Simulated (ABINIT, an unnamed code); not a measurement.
# Do two plane-wave codes agree on K2NaYF6 (Fm-3m)?, part 2 of 2

Aim: repeat a many-body step on K2NaYF6 (Fm-3m) in a second program.

ABINIT 10.8.3 and the unnamed code; PBEsol and many-body steps on it, plane waves. Known limits of the many-body steps: not at the basis limit; no spin-orbit coupling; coarse k mesh.

So far. Step 3 (Screening, 2×2×2 mesh, 230 bands, screening to 141.5 eV): Local fields lower ε∞ by 9 %. On a Γ-centred mesh this coarse the value itself is usually too large, while a short band sum pulls it down. Step 4 (ABINIT, norm-conserving, Godby-Needs plasmon pole): The gap on the mesh goes from 6.16 eV to 9.54 eV, a correction of +3.37 eV.

## (6) ABINIT, norm-conserving, contour deformation

This step: G0W0 on PBEsol, plane waves, norm-conserving pseudopotentials.

Input file run.abi:

```
acell 3*1.0 Angstrom
rprim 
  -0.000000000000 4.458286000000 4.458286000000
  4.458286000000 0.000000000000 4.458286000000
  4.458286000000 4.458286000000 0.000000000000
ntypat 4
znucl 19 11 39 9
natom 10
typat 1 1 2 3 4 4 4 4 4 4
xred 
  0.750000000000 0.750000000000 0.750000000000
  0.250000000000 0.250000000000 0.250000000000
  0.500000000000 0.500000000000 0.500000000000
  0.000000000000 -0.000000000000 0.000000000000
  0.755598000000 0.244402000000 0.244402000000
  0.244402000000 0.244402000000 0.755598000000
  0.244402000000 0.755598000000 0.755598000000
  0.244402000000 0.755598000000 0.244402000000
  0.755598000000 0.244402000000 0.755598000000
  0.755598000000 0.755598000000 0.244402000000
pp_dirpath "pseudos"
pseudos "K.upf, Na.upf, Y.upf, F.upf"
ecut 38
ngkpt 2 2 2
nshiftk 1
shiftk 0 0 0
kptopt 1
chksymbreak 0
istwfk *1
occopt 1
irdwfk 1
optdriver 4
nband 230
gwcalctyp 2
ecutsigx 38
symsigma 1
nkptgw 1
kptgw 
  0.0000000000 0.0000000000 0.0000000000
bdgw 
  38 44
ecuteps 5.2
irdscr 1
indata_prefix "in"
outdata_prefix "out"
tmpdata_prefix "tmp"
```

Started as:

```bash
> OMP_NUM_THREADS=1 mpirun -n 4 abinit run.abi > log
```

Numbers of over 12 decimals in the logs are rounded to 6 here.

The log of the run:

```text
.Version 10.8.3 of ABINIT. v10.8.2 released Aug 2026.

 Symmetries : space group Fm -3 m (#225); Bravais cF (face-center cubic)
[... echo of the input left out ...]
== DATASET  1 ==================================================================
-   mpi_nproc: 4, omp_nthreads: 1 (-1 if OMP is not activated)

--- !DatasetInfo
iteration_state: {dtset: 1, }
dimensions: {natom: 10, nkpt: 3, mband: 230, nsppol: 1, nspinor: 1, nspden: 1, mpw: 13424, }
cutoff_energies: {ecut:  38.0, pawecutdg:  -1.0, }
electrons: {nelect:   8.00000000E+01, charge:   0.00000000E+00, occopt:   1.00000000E+00, tsmear:   1.00000000E-02, }

 SIGMA: Calculation of the GW corrections

 Based on a program developped by R.W. Godby, V. Olevano, G. Onida, and L. Reining.
 Incorporated in ABINIT by V. Olevano, G.-M. Rignanese, and M. Torrent.
.Using double precision arithmetic ; gwpc =  8

[... cell and pseudopotentials left out ...]
--------------------------------------------------------------------------------

 ==== K-mesh for the wavefunctions ====
 Number of points in the irreducible wedge :     3
[... list of points left out ...]
 Together with 48 symmetry operations and time-reversal symmetry
 yields     8 points in the full Brillouin Zone.

 ==== Q-mesh for screening function ====
 Number of points in the irreducible wedge :     3
[... list of points left out ...]
 Together with 48 symmetry operations and time-reversal symmetry
 yields     8 points in the full Brillouin Zone.

 vcoul_init : cutoff-mode = AUXILIARY_FUNCTION
 q-points for optical limit:   1
     1)      0.000010    0.000020    0.000030
 setmesh: FFT mesh size selected  =    72x   72x   72
          total number of points  =       373248

 Number of electrons calculated from density =   80.0000; Expected =   80.0000
[...]
number of symmetry operations                      48
 number of k-points in BZ                            8
 number of q-points in BZ                            8
 number of frequencies for dSigma/dE                 9
 frequency step for dSigma/dE [eV]                0.25
 number of omega for Sigma on real axis              0
 max omega for Sigma on real axis  [eV]           0.00
 zcut for avoiding poles [eV]                     0.10

 EPSILON^-1 parameters (SCR file):
 dimension of the eps^-1 matrix on file            645
 dimension of the eps^-1 matrix used               645
 number of plane-waves for wavefunctions         13371
 number of bands                                   230
 number of q-points in IBZ                           3
 number of frequencies                              24
 number of real frequencies                         16
 number of imag frequencies                          8

 matrix elements of self-energy operator (all in [eV])

 Perturbative Calculation

--- !SelfEnergy_ee
iteration_state: {dtset: 1, }
kpoint     : [   0.000,    0.000,    0.000, ]
spin       : 1
KS_gap     :    6.161
QP_gap     :    9.494
Delta_QP_KS:    3.333
data: !SigmaeeData |
     Band     E0 <VxcDFT>   SigX SigC(E0)      Z dSigC/dE  Sig(E)    E-E0       E
       38  -0.772 -22.132 -29.441   4.958   0.785  -0.274 -23.976  -1.845  -2.616
       38   0.000   0.000   0.000   0.000   0.000   0.000   0.000   0.000   0.000
       39  -0.772 -22.132 -29.441   4.958   0.785  -0.274 -23.976  -1.845  -2.616
[...]
44   7.505 -13.709  -7.709  -2.785   0.860  -0.163 -10.944   2.765  10.270
       44   0.000   0.000   0.000   0.000   0.000   0.000   0.000   0.000   0.000

== END DATASET(S) ==============================================================
================================================================================

 -outvars: echo values of variables after computation  --------
           etotal      0.0000000000E+00
            nband         230
             nkpt           3
          spgroup         225
 [... the other variables as echoed above ...]

 Calculation completed.
```

This step gave:

```yaml
g0w0_gap_on_the_points_computed: 9.493 eV
starting_gap_on_the_mesh: 6.161 eV
k_of_the_valence_top: 0, 0, 0
k_of_the_conduction_bottom: 0, 0, 0
z_at_the_valence_top: 0.785
z_at_the_conduction_bottom: 0.895
least_direct_g0w0_gap_on_the_computed_points: 9.493 eV
```

Against G0W0 in ABINIT (2×2×2 mesh, 230 bands, screening to 141.5 eV, Godby-Needs plasmon pole), the gap moves by −0.042 eV.

## (7) the unnamed code, norm-conserving, Godby-Needs plasmon pole

This step: unnamed code; G0W0 on PBEsol, plane waves, norm-conserving pseudopotentials.

G0W0 replaces the xc potential by the self-energy, built once from these orbitals. Only a window of levels is corrected, while the sums run over the empty bands that the input names.

Input file input.yaml:

```yaml
crystal:
  lattice:
    - [0.0, 4.458286, 4.458286]
    - [4.458286, 0.0, 4.458286]
    - [4.458286, 4.458286, 0.0]
  atoms:
    - { symbol: K, position: [0.75, 0.75, 0.75] }
    - { symbol: K, position: [0.25, 0.25, 0.25] }
    - { symbol: Na, position: [0.5, 0.5, 0.5] }
    - { symbol: "Y", position: [0.0, 0.0, 0.0] }
    - { symbol: F, position: [0.755598, 0.244402, 0.244402] }
    - { symbol: F, position: [0.244402, 0.244402, 0.755598] }
    - { symbol: F, position: [0.244402, 0.755598, 0.755598] }
    - { symbol: F, position: [0.244402, 0.755598, 0.244402] }
    - { symbol: F, position: [0.755598, 0.244402, 0.755598] }
    - { symbol: F, position: [0.755598, 0.755598, 0.244402] }
kpoints:
  mp_grid: { grid: [2, 2, 2] }
hamiltonian:
  xc: pbesol
  pseudopotentials: { kind: nc, accuracy: standard }
scf:
  occupations: { method: fixed }
gw:
  n_empty_bands: 190
  ecut_chi: 141.5
  qp_bands: [v2, c2]
  qp_kpoints: [[0.0, 0.0, 0.0]]
  screening: { model: godby_needs }
  pair_densities: pseudo
  plasmon_pole_fit_frequency: 24.948
basis:
  ecutwfc: 1034.03
```

Started as:

```bash
> dft run input.yaml --threads 4 --pin off --max-ram 14745MiB --backend cpu --events-out ev --progress --plain --runs-dir out
```

The log of the run:

```text
Warning: basis.ecutwfc = 1034.03 eV is below the records' recommended 1197.300995 eV, and the density's cutoff is lower with it unless basis.ecutrho_ratio is high enough to keep the records' density cutoff: compare with a run at a higher cutoff
Engine: dft, aarch64-unknown-linux-gnu
Pseudopotentials: kind: nc
Pseudopotential: K, nc, valence charge 9, recommended cutoff 1006.821291 eV (normal), K.nc.paw (PseudoDojo's, or run here from an input of PseudoDojo's; its table is named by hamiltonian.pseudopotentials.accuracy)
Pseudopotential: Na, nc, valence charge 9, recommended cutoff 1197.300995 eV (normal), Na.nc.paw (PseudoDojo's, or run here from an input of PseudoDojo's; its table is named by hamiltonian.pseudopotentials.accuracy)
Pseudopotential: Y, nc, valence charge 11, recommended cutoff 979.609905 eV (normal), Y.nc.paw (PseudoDojo's, or run here from an input of PseudoDojo's; its table is named by hamiltonian.pseudopotentials.accuracy)
Pseudopotential: F, nc, valence charge 7, recommended cutoff 1142.878222 eV (normal), F.nc.paw (PseudoDojo's, or run here from an input of PseudoDojo's; its table is named by hamiltonian.pseudopotentials.accuracy)
Functional definition: PBEsol
  exchange = pbesol_x
  correlation = pbesol_c
Crystal: 10 atoms, lattice volume = 177.229 Å³
Basis set: ecut = 1034.03 eV, 13371 PW (Γ)
Bands: 50, of which v1, the nominal top of the filled ones, is band 40 counted from 1 (39 counted from 0)
Symmetry: 48 space group operations
Space group: Fm-3m (ITA 225), of the structure as read, at distance tolerance 5.6e-5 Å
k-points: 3 of 8
Non-local potential: K, projectors of the file, l = 0: 2, l = 1: 2, l = 2: 2
Non-local potential: Na, projectors of the file, l = 0: 2, l = 1: 2
Non-local potential: Y, projectors of the file, l = 0: 2, l = 1: 2, l = 2: 2
Non-local potential: F, projectors of the file, l = 0: 2, l = 1: 2, l = 2: 1
Initial density: superposition of atomic densities (chi_scale 0.1, normalization cell, long waves kept (reshape's long-wave potential 0.01 eV rms))
Initial wavefunctions: pseudopotential atomic-orbital guess
Functional: x = pbesol(κ = 0.804, μ = 0.123457), c = pbesol(β = 0.046)
SCF iter   1: F=—  HF=-8023.241834 eV  |F-HF|=—  |Δ(HF+E_count)|=         —  Δρ=1.50e-1  dr2=3.33e1  ethr=3.10e-3  ⟨swp⟩=9.7  Hψ=644  notcnv=0  defer=21
preconditioner: auto → Resta (q_TF=auto, 2.390 Å⁻¹)  ε∞=3.4  [insulator: Δε(μ)=3.389 eV  Ē_g=14.022 eV  n_scr=50 (ndim 8)  ℏωp=21.6 eV  f_vac=0.000  ε∞_Penn≈3.4]
SCF iter   2: F=—  HF=-8013.979380 eV  |F-HF|=—  |Δ(HF+E_count)|=    9.26e0  Δρ=4.97e-2  dr2=3.51e0  ethr=3.10e-3  ⟨swp⟩=5.0  Hψ=412  notcnv=0  defer=18
SCF iter   3: F=—  HF=-8012.893856 eV  |F-HF|=—  |Δ(HF+E_count)|=    1.09e0  Δρ=1.72e-2  dr2=8.22e-1  ethr=3.10e-3  ⟨swp⟩=4.3  Hψ=280  notcnv=0  defer=21
SCF iter   4: F=—  HF=-8012.590540 eV  |F-HF|=—  |Δ(HF+E_count)|=   3.03e-1  Δρ=5.49e-3  dr2=8.83e-2  ethr=1.03e-3  ⟨swp⟩=4.0  Hψ=278  notcnv=0  defer=18
SCF iter   5: F=—  HF=-8012.582398 eV  |F-HF|=—  |Δ(HF+E_count)|=   8.14e-3  Δρ=1.41e-3  dr2=2.50e-3  ethr=1.10e-4  ⟨swp⟩=3.7  Hψ=299  notcnv=0  defer=22
SCF iter   6: F=—  HF=-8012.584451 eV  |F-HF|=—  |Δ(HF+E_count)|=   2.05e-3  Δρ=3.86e-4  dr2=1.87e-4  ethr=3.12e-6  ⟨swp⟩=3.7  Hψ=272  notcnv=0  defer=22
SCF iter   7: F=—  HF=-8012.584611 eV  |F-HF|=—  |Δ(HF+E_count)|=   1.60e-4  Δρ=6.18e-5  dr2=1.32e-5  ethr=2.34e-7  ⟨swp⟩=2.0  Hψ=263  notcnv=0  defer=22
SCF iter   8: F=—  HF=-8012.584631 eV  |F-HF|=—  |Δ(HF+E_count)|=   2.07e-5  Δρ=2.02e-5  dr2=1.10e-6  ethr=1.65e-8  ⟨swp⟩=2.0  Hψ=221  notcnv=0  defer=21
SCF iter   9: F=-8012.584632 eV  HF=-8012.584632 eV  |F-HF|=1.12e-8  |Δ(HF+E_count)|=   8.40e-7  Δρ=4.86e-6  dr2=2.86e-8  ethr=1.25e-10  ⟨swp⟩=19.7  Hψ=886  notcnv=0
SCF 1 converged in 9 iterations: F = -8012.584632 eV  dr2 = 2.86e-8
NSCF: frozen V_eff on 3 k-points
G₀W₀ screening: q 1/3
[... further progress lines ...]
NSCF: frozen V_eff on 1 k-points
NSCF: frozen V_eff on 1 k-points
SCF converged after 9 iterations
Free energy (F): -8012.584632 eV
Harris-Foulkes:  -8012.584632 eV  (|F-HF|=1.12e-8)
Internal energy: -8012.584632 eV  (E = F + TS)
E sigma→0 (E₀):  -8012.584632 eV
Fermi energy:    0.912199 eV
--- Per-component energies (eV) ---
  E_band       = -791.722041
  E_kinetic    = 4261.482332
  E_local      = -7790.009585  (includes V_loc(G=0)·N_el)
  E_nonlocal   = -483.819725
  E_hartree    = 2490.458591
  E_xc         = -1633.510021
  E_vxc        = -1760.294670  (∫ρ·V_xc dr)
  E_ewald      = -4857.186225
  E_smearing   = -0.000000  (= −TS)
  E_closure    = -0.000000  (closes the sum)
  Σ components = -8012.584632   (vs F -8012.584632, Δ=0.00e0)
--- Band table (eV) ---
  k-point 0: bands = [... 36 lower, 0.7132, 0.9122, 0.9122, 0.9122, 7.0717, 9.1873, 9.1873, 9.1873, ... 6 higher]
  k-point 1: bands = [... 36 lower, 0.6576, 0.6892, 0.6892, 0.7644, 8.9033, 9.1519, 9.2690, 9.2690, ... 6 higher]
  k-point 2: bands = [... 36 lower, 0.4816, 0.6619, 0.6619, 0.9024, 9.2202, 9.2312, 9.3401, 9.3401, ... 6 higher]
--- G₀W₀: ω_p = 24.9480 eV, 8 q-points, 190 empty bands' worth ---
  eigenvalues of the whole cell's RPA ε∞ on this k-mesh (on a slab, of 1 + 4πα/V) = 1.9359, 1.9359, 1.9359; static W/v taken at q = 0 is 0.516552
  GN-PPA: 947378/3812617 pairs with Re ω̃² < 0 across q-mesh
  bands read: the sum over 230 bands ends inside a degenerate multiplet in 2 slots, whose members it reads at an even weight; the widest, k=0: bands 229 to 231 (counted from 1) at 2/3 each
    ik  band        ε_KS         Σx   Σc(E_QP)       V_xc       Z   E_QP_lin       E_QP  E_QP is
     0    39      0.9122   -30.0431     5.7108   -22.1309  0.8007    -1.3144    -1.2892  root
     0    40      0.9122   -30.0431     5.7108   -22.1309  0.8007    -1.3144    -1.2892  root
     0    41      7.0717    -3.9979    -2.8280    -8.1758  0.8965     8.4277     8.4216  root
     0    42      9.1873    -7.7105    -3.3469   -13.7095  0.8716    11.8635    11.8394  root
```

Elapsed: 16 s, on 4 threads; peak memory 1.5 GiB.

In the SCF lines HF is the Harris–Foulkes energy and dr2 the Hartree energy of the density residual, in eV; the loop may stop once dr2 is under the threshold and the program's other checks hold. Hψ counts applications of the Hamiltonian.

Numbers from this step:

| Property | Result |
| --- | --- |
| G0W0 gap on the points computed | 9.711 eV |
| starting gap on the mesh | 6.159 eV |
| Z at the valence top | 0.8007 |
| Z at the conduction bottom | 0.8965 |
| k of the valence top | 0, 0, 0 |
| k of the conduction bottom | 0, 0, 0 |
| gap by the linearised equation | 9.742 eV |

Against G0W0 in ABINIT (2×2×2 mesh, 230 bands, screening to 141.5 eV, Godby-Needs plasmon pole), the gap moves by +0.176 eV.

## (8) the unnamed code, PAW, contour deformation

This step: G0W0 on PBEsol, plane waves, PAW.

Changes to input.yaml since step 7:

```diff
@@ -20,3 +20,2 @@
   xc: pbesol
-  pseudopotentials: { kind: nc, accuracy: standard }
 scf:
@@ -28,6 +27,2 @@
   qp_kpoints: [[0.0, 0.0, 0.0]]
-  screening: { model: godby_needs }
-  pair_densities: pseudo
-  plasmon_pole_fit_frequency: 24.948
-basis:
-  ecutwfc: 1034.03
+  screening: { model: contour_deformation }
```

The log of the run:

```text
[...]
Crystal: 10 atoms, lattice volume = 177.229 Å³
Basis set: ecut = 420 eV, 3479 PW (Γ)
Bands: 50, of which v1, the nominal top of the filled ones, is band 40 counted from 1 (39 counted from 0)
Symmetry: 48 space group operations
[...]
k-points: 3 of 8
[...]
SCF iter   1: F=—  HF=-13121.798921 eV  |F-HF|=—  |Δ(HF+E_count)|=         —  Δρ=1.13e-2  dr2=1.49e-1  ethr=1.77e-3  ⟨swp⟩=5.0  Hψ=558  notcnv=0  defer=17
[...]
SCF iter   6: F=-13121.758449 eV  HF=-13121.758449 eV  |F-HF|=6.50e-8  |Δ(HF+E_count)|=   1.38e-6  Δρ=5.00e-6  dr2=2.43e-8  ethr=1.25e-10  ⟨swp⟩=10.0  Hψ=573  notcnv=0
SCF 1 converged in 6 iterations: F = -13121.758449 eV  dr2 = 2.43e-8
[...]
NSCF: frozen V_eff on 3 k-points
G₀W₀ screening: q 1/3
[... further progress lines ...]
[...]
SCF converged after 6 iterations
Free energy (F): -13121.758449 eV
[...]
Internal energy: -13121.758449 eV  (E = F + TS)
E sigma→0 (E₀):  -13121.758449 eV
Fermi energy:    0.853112 eV
[...]
--- Band table (eV) ---
  k-point 0: bands = [... 36 lower, 0.6576, 0.8531, 0.8531, 0.8531, 6.9947, 9.1222, 9.1222, 9.1222, ... 6 higher]
  k-point 1: bands = [... 36 lower, 0.6009, 0.6290, 0.6290, 0.7042, 8.8315, 9.0771, 9.2051, 9.2051, ... 6 higher]
  k-point 2: bands = [... 36 lower, 0.4195, 0.6060, 0.6060, 0.8430, 9.1481, 9.1684, 9.2772, 9.2772, ... 6 higher]
--- G₀W₀: contour deformation, 5 samples at zero and on the imaginary axis and 1 off it, 8 q-points, 190 empty bands' worth ---
[...]
0    39      0.8531   -31.2473     5.8534   -23.3732  0.7805    -1.2204    -1.1676  root
     0    40      0.8531   -31.2473     5.8534   -23.3732  0.7805    -1.2204    -1.1676  root
     0    41      6.9947    -4.7535    -2.8302    -9.0027  0.8893     8.4249     8.4137  root
     0    42      9.1222    -9.3501    -3.5094   -15.5102  0.8568    11.8309    11.7729  root
```

The job ended after 8.4 s (4 threads; peak memory 0.77 GiB; 31 s of CPU time).

Numbers from this step:

```yaml
g0w0_gap_on_the_points_computed: 9.581 eV
starting_gap_on_the_mesh: 6.142 eV
z_at_the_valence_top: 0.7805
z_at_the_conduction_bottom: 0.8893
k_of_the_valence_top: 0, 0, 0
k_of_the_conduction_bottom: 0, 0, 0
gap_by_the_linearised_equation: 9.645 eV
```

Against G0W0 in ABINIT (2×2×2 mesh, 230 bands, screening to 141.5 eV, contour deformation), the gap moves by +0.088 eV.

## (9) the unnamed code, norm-conserving, contour deformation

This step: G0W0 on PBEsol, plane waves, norm-conserving pseudopotentials.

Changes to input.yaml since step 8:

```diff
@@ -20,2 +20,3 @@
   xc: pbesol
+  pseudopotentials: { kind: nc, accuracy: standard }
 scf:
@@ -28 +29,4 @@
   screening: { model: contour_deformation }
+  pair_densities: pseudo
+basis:
+  ecutwfc: 1034.03
```

The log of the run:

```text
[...]
Crystal: 10 atoms, lattice volume = 177.229 Å³
Basis set: ecut = 1034.03 eV, 13371 PW (Γ)
Bands: 50, of which v1, the nominal top of the filled ones, is band 40 counted from 1 (39 counted from 0)
Symmetry: 48 space group operations
[...]
k-points: 3 of 8
[...]
k-point 2: bands = [... 36 lower, 0.4816, 0.6619, 0.6619, 0.9024, 9.2202, 9.2312, 9.3401, 9.3401, ... 6 higher]
[...]
0    39      0.9122   -30.0431     5.7743   -22.1309  0.7835    -1.2854    -1.2257  root
     0    40      0.9122   -30.0431     5.7743   -22.1309  0.7835    -1.2854    -1.2257  root
     0    41      7.0717    -3.9979    -2.8323    -8.1758  0.8893     8.4272     8.4172  root
     0    42      9.1873    -7.7105    -3.4200   -13.7095  0.8578    11.8207    11.7663  root
[key lines of the parts left out:]
SCF converged after 9 iterations
Free energy (F): -8012.584632 eV
Fermi energy:    0.912199 eV
```

The job ended after 17 s (4 threads; peak memory 1.5 GiB; 64 s of CPU time).

Numbers from this step:

```yaml
g0w0_gap_on_the_points_computed: 9.643 eV
starting_gap_on_the_mesh: 6.159 eV
k_of_the_valence_top: 0, 0, 0
k_of_the_conduction_bottom: 0, 0, 0
gap_by_the_linearised_equation: 9.713 eV
```

Against G0W0 in ABINIT (2×2×2 mesh, 230 bands, screening to 141.5 eV, contour deformation), the gap moves by +0.150 eV.

## (10) The runs together

Times are wall times on the hardware named with each run, good to a factor of about two. A run's time includes the screening step that it read.

```
                                              run   mesh  bands  screening cutoff (eV)  DFT gap (eV)  gap on the mesh (eV)  direct (eV)  ε∞ used     time
ABINIT, norm-conserving, Godby-Needs plasmon pole  2×2×2    230                  141.5         6.161                 9.535        9.535     1.93        -
     ABINIT, norm-conserving, contour deformation  2×2×2    230                  141.5         6.161                 9.493        9.493     1.93        -
unnamed code, norm-conserving, Godby-Needs plasmon pole  2×2×2    230                  141.5         6.159                 9.711            -     1.94     16 s
                unnamed, PAW, contour deformation  2×2×2    230                  141.5         6.142                 9.581            -     1.94    8.4 s
    unnamed, norm-conserving, contour deformation  2×2×2    230                  141.5         6.159                 9.643            -     1.94     17 s
```

## (11) Results

- ABINIT, norm-conserving, Godby-Needs plasmon pole: 9.535 eV
- ABINIT, norm-conserving, contour deformation: 9.493 eV
- unnamed code, norm-conserving, Godby-Needs plasmon pole: 9.711 eV
- unnamed code, PAW, contour deformation: 9.581 eV
- unnamed code, norm-conserving, contour deformation: 9.643 eV
- known limits: not at the basis limit; no spin-orbit coupling; coarse k mesh

What this shows: unnamed code, norm-conserving, Godby-Needs plasmon pole lies +0.176 eV from ABINIT, norm-conserving, Godby-Needs plasmon pole; the starts differ by −0.001 eV and the shifts by +0.177 eV. The unnamed code solves the quasiparticle equation for its root while ABINIT linearises it; linearised, the unnamed code gives 9.742 eV, +0.207 eV from ABINIT. The unnamed code, PAW, contour deformation lies +0.088 eV from ABINIT, norm-conserving, contour deformation; the starts differ by −0.019 eV and the shifts by +0.108 eV. The unnamed code solves the quasiparticle equation for its root while ABINIT linearises it; linearised, the unnamed code gives 9.645 eV, +0.152 eV from ABINIT. The unnamed code, norm-conserving, contour deformation lies +0.150 eV from ABINIT, norm-conserving, contour deformation; the starts differ by −0.001 eV and the shifts by +0.151 eV. The unnamed code solves the quasiparticle equation for its root while ABINIT linearises it; linearised, the unnamed code gives 9.713 eV, +0.220 eV from ABINIT. Rows with PAW differ in potentials and in the treatment of core-valence exchange; only pairs with norm-conserving files and the same frequency model test the programs themselves. The unnamed code builds its density on the GW mesh itself and its time holds the whole chain; ABINIT read a density from a denser mesh. Bands and cutoff are finite, so the gap is not at the basis limit. The miss can reach some tenths of an eV and take either sign; the mesh is an error of its own. In the G0W0 runs levels were corrected at 1 k point alone, so a gap called «on the mesh» is the least over those, and an edge elsewhere would be missed. The 2×2×2 mesh is coarse for this cell (its supercell is 13 Å along the shortest edge). The RPA ε∞ on it, from the PBEsol start, is 1.94; such meshes misread the long-range screening, most where the gap is narrow. The many-body steps are scalar-relativistic: spin-orbit coupling is not in them.

[Paths, hosts, dates, memory and timing lines, banners, echoed tables and standing remarks are left out of the program output.]

[Logs are printed without paths, hosts, clocks, repeated set-up lines and the standing remarks that a program may print on its own settings, such as how far it seeks lower states.]

[Runs of the session that timed out or met a known fault of the program may be left out.]

[Hosts, paths, dates, database ids (printed as entryN), source tags and the programs' standing remarks are cut or masked in the printed files.]

[G0W0 gaps are taken among the corrected bands and points alone; a level outside them can change the order at an edge.]

[Where the unnamed code stands beside ABINIT at settings called matched, ABINIT's density can come from a denser mesh and the files from another edition; pairs whose starting gaps differed by over 0.03 eV were left out, so agreement reads better than it is.]
